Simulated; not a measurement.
# The (211) face of bcc Ta (12-atom slab): surface electronic structure, part 4 of 4

Wanted: the bands by layer, the work function or ionisation potential, and valence spectra of the (211) face of bcc Ta (12-atom slab).

DFT, PBEsol, plane-wave PAW, default files, scalar-relativistic (the session's first sound run).

So far, work function, upper face (eV): step 3 (relaxing the atoms, PBEsol) 4.03; step 4 (layer-resolved bands, DOS and potential, PBEsol) 4.04; step 5 (with spin–orbit coupling, PBEsol spin-orbit) 4.06.

### 6. Before relaxation

This step: DFT, PBEsol, plane-wave PAW, default files, scalar-relativistic.

The unrelaxed cell shows how much of the result comes from relaxation.

File input.yaml:

```yaml
crystal:
  lattice:
    - [5.4766761838, 0.0, 0.0]
    - [-6.970315143, 2.4391022067, 0.0]
    - [0.0, 0.0, 28.8309092157]
  atoms:
    - { symbol: Ta, position: [0.083333333, 0.083333333, 0.757205021] }
    - { symbol: Ta, position: [0.75, 0.25, 0.710440472] }
    - { symbol: Ta, position: [0.416666667, 0.416666667, 0.663675922] }
    - { symbol: Ta, position: [0.083333333, 0.583333333, 0.616911373] }
    - { symbol: Ta, position: [0.75, 0.75, 0.570146824] }
    - { symbol: Ta, position: [0.416666667, 0.916666667, 0.523382275] }
    - { symbol: Ta, position: [0.083333333, 0.083333333, 0.476617725] }
    - { symbol: Ta, position: [0.75, 0.25, 0.429853176] }
    - { symbol: Ta, position: [0.416666667, 0.416666667, 0.383088627] }
    - { symbol: Ta, position: [0.083333333, 0.583333333, 0.336324078] }
    - { symbol: Ta, position: [0.75, 0.75, 0.289559528] }
    - { symbol: Ta, position: [0.416666667, 0.916666667, 0.242794979] }
kpoints:
  mp_grid: { grid: [20, 20, 1] }
scf:
  occupations: { method: fermi_dirac, width: 0.05 }
  n_extra_bands: 14
hamiltonian:
  xc: pbesol
  pseudopotentials: { kind: paw }
output:
  forces: true
  write_potential: true
  volumetric_format: []
  dos:
    projected: true
    de: 0.05
    e_range: [-30, 12]
    method: { smearing: { sigma: 0.15, scheme: gaussian } }
  eigenstates:
    kpoints:
      - [0.5, 0.0, 0.0]
      - [0.45, 0.0, 0.0]
      - [0.4, 0.0, 0.0]
      - [0.35, 0.0, 0.0]
      - [0.3, 0.0, 0.0]
      - [0.25, 0.0, 0.0]
      # [... 28 more points ...]
      - [0.25, -0.25, 0.0]
      - [0.375, -0.375, 0.0]
    e_range: [-8.0, 4.0]
    unfold:
      supercell_matrix: [[1, 0, 0], [0, 1, 0], [0, 0, 1]]
      layers:
        axis: 3
        edges: [0.104055, 0.312942, 0.429852, 0.570148, 0.687057, 0.895944]
```

Run with:

```
> dft run input.yaml --threads 4 --pin off --max-ram 14336MiB --backend cpu --events-out ev --progress --plain --runs-dir out
```

Numbers of over 12 decimals in the logs are rounded to 6 here.

Output:

```text
[...]
Crystal: 12 atoms, lattice volume = 385.128 Å³
Basis set: ecut = 420 eV, 7543 PW (Γ), FFT grids on a1+a2, −2a1−a2, a3, exchange–correlation on 40×64×400 points (8 copies of the dense FFT grid, shifted against one another)
Bands: 92, of which v1, the nominal top of the filled ones, is band 78 counted from 1 (77 counted from 0)
Symmetry: 4 space group operations
[...]
k-points: 121 of 400
[...]
SCF iter   1: F=—  HF=-117673.024244 eV  |F-HF|=—  |Δ(HF+E_count)|=         —  Δρ=1.18e-2  dr2=3.01e1  ethr=1.77e-3  ⟨swp⟩=9.4  Hψ=52553  notcnv=0  defer=76
[...]
SCF iter   9: F=-117672.667159 eV  HF=-117672.667159 eV  |F-HF|=2.17e-8  |Δ(HF+E_count)|=   1.33e-8  Δρ=1.02e-6  dr2=2.51e-8  ethr=6.41e-11  ⟨swp⟩=26.1  Hψ=99429  notcnv=0
SCF 1 converged in 9 iterations: F = -117672.667159 eV  dr2 = 2.51e-8
[...]
SCF converged after 9 iterations
Free energy (F): -117672.667159 eV
[...]
Internal energy: -117672.522897 eV  (E = F + TS)
E sigma→0 (E₀):  -117672.595028 eV
Entropy (-TS):   -0.144262 eV (-12.022 meV/atom)
Fermi energy:    8.831466 eV
[...]
--- Forces (eV/Å), atoms counted from 1 ---
  atom   1  Ta    -0.15096004     0.24651671    -1.46755751
  atom   2  Ta     0.16980719    -0.27729399     0.33483330
  atom   3  Ta    -0.01764822     0.02881942     0.80908746
  atom   4  Ta     0.00094946    -0.00155046    -0.12578426
  atom   5  Ta    -0.01621103     0.02647251     0.11522764
  atom   6  Ta     0.03352158    -0.05474052     0.10375484
  atom   7  Ta    -0.03352158     0.05474052    -0.10375484
  atom   8  Ta     0.01621103    -0.02647251    -0.11522764
  atom   9  Ta    -0.00094946     0.00155046     0.12578426
  atom  10  Ta     0.01764822    -0.02881942    -0.80908746
  atom  11  Ta    -0.16980719     0.27729399    -0.33483330
  atom  12  Ta     0.15096004    -0.24651671     1.46755751
  max |Σ_I F_I| component: 4.44e-16 eV/Å
--- Band table (eV; the first three rows and the last of 121) ---
  k-point 0: bands = [... 74 lower, 8.3435, 8.6941, 8.8362, 8.9966, 9.0803, 9.1198, 9.1387, 9.2422, ... 10 higher]
  k-point 1: bands = [... 74 lower, 8.4696, 8.7492, 8.8273, 8.8817, 9.1090, 9.1377, 9.1626, 9.2379, ... 10 higher]
  k-point 2: bands = [... 74 lower, 8.5613, 8.6430, 8.7997, 8.8515, 9.0699, 9.1400, 9.1552, 9.2308, ... 10 higher]
  k-point 120: bands = [... 74 lower, 8.4021, 8.4021, 8.4400, 8.4400, 8.8316, 8.8316, 9.0165, 9.0165, ... 10 higher]
```

It took 1.9 min on 4 threads of Arm Neoverse V2, shared host; peak memory 2.8 GiB; 7.7 min of CPU time.

Numbers from this step:

- free energy: -117672.6672 eV
- energy at zero smearing: -117672.5950 eV
- smearing term TS: 0.1443 eV
- Fermi energy: 8.831 eV
- share of occupied states in no projected shell: 0.0171 of the occupied states in the window
- DOS at the Fermi level: 17.38 states/eV/cell
- work function, upper face: 3.794 eV
- work function, lower face: 3.794 eV

A(k,E), total over k along the path and E. Zero: Fermi level.

Ten even steps from '0' (0.0 eV⁻¹) to '9' (13.0 eV⁻¹), each cell a mean:
```
112233221343320343223323221211
111222211231222122012323211222
222233333322322331133332333322
323455466533422432322344466641
125557766886457885234546766786
346779976686478987344468976779
246697767766567757755566777568
885898578766668666776788678887
755523433455652456644664433333
432400001244420034422441100000
446532233346620144433544333100
666454332344410434577434323310
653334322212201321366333322220
332233221112334301233331121243
112221122102155111300111012247
000001100010012001000001100022
000001011110021111000000011113
000000100010001110000000100011
000000010100000110000000010110
000000100100000000000000000000
000000011000000000000000011100
000000011000000000000000011000
```
Columns: k along the path (Å⁻¹) from 0 to 6.68 (not evenly spaced); rows upwards: E (eV) from -7.7 to 2.03.

Peaks of A(k,E) at the labelled points: for each region the eleven nearest the zero at most, each over 6 % of that point's highest, and the highest may be left out; weight and spread sum the levels within three half widths or 0.3 eV, so near peaks share levels. Peaks of the spectral function, the first 40 of 150 rows:

| point | weight on | E (eV) | A (1/eV) | weight near the peak | rms spread of levels (eV) |
| --- | --- | --- | --- | --- | --- |
| (½,0) | total | -1.5 | 16.5 | 9 | 0.141 |
| (½,0) | total | -1.26 | 14.73 | 7 | 0.114 |
| (½,0) | total | -0.78 | 5.14 | 1 | 0 |
| (½,0) | total | -0.46 | 5.383 | 2 | 0.106 |
| (½,0) | total | -0.24 | 5.981 | 3 | 0.143 |
| (½,0) | total | -0.12 | 5.695 | 2 | 0.068 |
| (½,0) | total | 0.46 | 6.09 | 2 | 0.052 |
| (½,0) | total | 0.52 | 6.073 | 2 | 0.052 |
| (½,0) | total | 1.06 | 4.595 | 1 | 0 |
| (½,0) | total | 1.38 | 4.595 | 1 | 0 |
| (½,0) | total | 1.74 | 4.431 | 1 | 0 |
| (½,0) | top | -1.82 | 1.445 | 1.134 | 0.177 |
| (½,0) | top | -1.62 | 1.451 | 0.675 | 0.172 |
| (½,0) | top | -1.24 | 4.589 | 1.353 | 0.065 |
| (½,0) | top | -0.78 | 0.708 | 0.114 | 0 |
| (½,0) | top | -0.46 | 0.832 | 0.32 | 0.105 |
| (½,0) | top | -0.24 | 1.127 | 0.553 | 0.139 |
| (½,0) | top | -0.12 | 1.243 | 0.411 | 0.068 |
| (½,0) | top | 0.52 | 1.62 | 0.526 | 0.051 |
| (½,0) | top | 1.06 | 1.629 | 0.375 | 0 |
| (½,0) | top | 1.38 | 0.957 | 0.195 | 0 |
| (½,0) | top | 1.74 | 1.006 | 0.223 | 0 |
| (½,0) | middle | -2.32 | 1.246 | 0.429 | 0.173 |
| (½,0) | middle | -2 | 1.234 | 0.41 | 0.107 |
| (½,0) | middle | -1.8 | 1.424 | 1.022 | 0.204 |
| (½,0) | middle | -1.48 | 6.607 | 2.162 | 0.08 |
| (½,0) | middle | -0.78 | 1.828 | 0.396 | 0 |
| (½,0) | middle | -0.46 | 1.686 | 0.529 | 0.101 |
| (½,0) | middle | -0.24 | 1.208 | 0.714 | 0.148 |
| (½,0) | middle | -0.14 | 1.107 | 0.371 | 0.068 |
| (½,0) | middle | 0.52 | 1.324 | 0.409 | 0.05 |
| (½,0) | middle | 1.38 | 1.127 | 0.262 | 0 |
| (½,0) | middle | 1.74 | 0.911 | 0.209 | 0 |
| Γ | total | -1.36 | 14.64 | 7 | 0.148 |
| Γ | total | -1.04 | 13.13 | 5 | 0.14 |
| Γ | total | -0.86 | 8.779 | 6 | 0.174 |
| Γ | total | -0.54 | 15.05 | 5 | 0.075 |
| Γ | total | -0.12 | 6.853 | 3 | 0.124 |
| Γ | total | 0 | 7.598 | 5 | 0.159 |
| Γ | total | 0.28 | 14.67 | 6 | 0.127 |

* holds the states left over by the projection beside any projected weight of its own. The DOS by E, zero at the Fermi level; read off at these points; values in states/eV/cell:

| E (eV) | total | Ta 5d | Ta 6s | Ta 6p* |
| --- | --- | --- | --- | --- |
| -8.50 | 0 | 0 | 0 | 0 |
| -8.00 | 0.00383 | 0 | 0.00381 | 1.9e-5 |
| -7.50 | 0.356 | 9.4e-4 | 0.352 | 0.00344 |
| -7.00 | 0.776 | 0.00947 | 0.752 | 0.0142 |
| -6.50 | 0.976 | 0.0307 | 0.920 | 0.0250 |
| -6.00 | 1.36 | 0.0859 | 1.24 | 0.0412 |
| -5.50 | 1.75 | 0.201 | 1.49 | 0.0580 |
| -5.00 | 2.31 | 0.452 | 1.78 | 0.0765 |
| -4.50 | 3.95 | 1.48 | 2.36 | 0.107 |
| -4.28 | 6.37 | 3.34 | 2.89 | 0.133 |
| -4.00 | 6.98 | 4.12 | 2.72 | 0.142 |
| -3.50 | 8.59 | 6.09 | 2.33 | 0.172 |
| -3.00 | 11.8 | 9.67 | 1.90 | 0.245 |
| -2.88 | 12.3 | 10.3 | 1.76 | 0.266 |
| -2.50 | 8.52 | 7.33 | 1.00 | 0.192 |
| -2.00 | 5.88 | 5.32 | 0.412 | 0.145 |
| -1.50 | 22.3 | 21.3 | 0.429 | 0.544 |
| -1.38 | 23.4 | 22.4 | 0.424 | 0.585 |
| -1.00 | 16.9 | 15.8 | 0.570 | 0.535 |
| -0.50 | 19.1 | 16.8 | 1.29 | 0.952 |
| -0.38 | 19.9 | 17.3 | 1.61 | 1.06 |
| -0.28 | 19.5 | 16.7 | 1.70 | 1.07 |
| 0.00 | 17.3 | 14.8 | 1.47 | 1.08 |
| 0.42 | 13.4 | 11.1 | 1.13 | 1.17 |
| 0.50 | 11.9 | 9.74 | 1.05 | 1.16 |
| 1.00 | 7.27 | 5.47 | 0.734 | 1.07 |
| 1.50 | 6.13 | 5.12 | 0.314 | 0.702 |

The planar mean, electrostatic potential oscillates, so the rows of the table below give means over windows of 1 Å about each position, cut where the curve ends. Its maxima inside the range that stand out by 2 % of the span (Å: eV): 7.6: -9.08, 9.1: -8.98, 10.4: -8.92, 11.7: -8.87, 13.1: -8.88, 14.4: -8.86, 15.7: -8.88, 17.2: -8.87, 18.5: -8.92, 19.7: -8.98, 21.2: -9.08. Its minima: 7.1: -10.9, 8.4: -11.1, 9.7: -11.1, 11.1: -11.0, 12.4: -11.1, 13.7: -11.1, 15.1: -11.1, 16.4: -11.1, 17.7: -11.0, 19.2: -11.1, 20.5: -11.1, 21.8: -10.9.

From the Fermi level. Planar mean, electrostatic potential against z; means over each step:

z (Å), planar mean, electrostatic potential (eV) and a bar from the least value:
```
        0        3.8 ##############################
        1        3.8 ##############################
        2        3.8 ##############################
        3        3.8 ##############################
        4        3.7 ##############################
        5        3.3 #############################
        6       -0.4 #####################
        7       -9.5 ##
        8      -10.0 #
        9       -9.7 #
       10      -10.1 
       11      -10.2 
       12       -9.8 #
       13       -9.6 #
       14      -10.0 
       15      -10.2 
       16       -9.8 #
       17       -9.6 #
       18      -10.1 
       19      -10.3 
       20       -9.8 #
       21       -9.8 #
       22       -8.6 ####
       23        0.9 ########################
       24        3.5 #############################
       25        3.8 ##############################
       26        3.8 ##############################
       27        3.8 ##############################
       28        3.8 ##############################
```

The two runs compared:

| quantity | this run | base run | difference |
| --- | --- | --- | --- |
| work function, upper face (eV) | 3.794 | 4.0371 | -0.243 |
| work function, lower face (eV) | 3.794 | 4.0371 | -0.243 |
| DOS at the Fermi level (states/eV/cell) | 17.377 | 16.837 | 0.540 |

The two runs differ clearly in the work function, upper face: 3.79 eV against 4.04 eV.

### 7. Summary of results

```json
{"work function": "4.04 eV", "Ta 5d centre of the filled part above −10 eV, from the plotted curve, middle": "-1.78 eV", "Ta 5d centre of the filled part above −10 eV, from the plotted curve, layer 1": "-1.58 eV", "Ta 5d centre of the filled part above −10 eV, from the plotted curve, layer 3": "-1.99 eV"}
```

**Reading.** The Fermi level of the (211) face of bcc Ta (12-atom slab) lies 4.04 eV below the vacuum. Only the strongest levels a point were stored, too few to count surface states. At 21.2 eV the valence spectrum has its highest listed peaks within 9.25 eV at 0.3 eV (Ta 5d), 0.8 eV (Ta 5d), 1.4 eV (Ta 5d) and 3.0 eV (Ta 5d). At 1486.7 eV the valence spectrum has its highest listed peaks within 9.25 eV at 0.3 eV (Ta 5d), 0.8 eV (Ta 5d), 1.4 eV (Ta 5d) and 3.0 eV (Ta 5d). The shell named is the one with most of the intensity, cross sections included, not always the one with most states there. With spin-orbit coupling on, the work function moves from 4.04 to 4.06 eV. With the starting positions, the work function moves from 4.04 to 3.79 eV.

[Logs are printed without paths, hosts, clocks, repeated set-up lines and the standing remarks that a program may print on its own settings, such as how far it seeks lower states.]

[Hosts, paths, dates, database ids (printed as entryN), source tags and the programs' standing remarks are cut or masked in the printed files.]

[Maps of the electrostatic potential energy from the program leave out the sawtooth potential of an applied field or a dipole correction, so their vacuum need not be flat; work functions include it.]
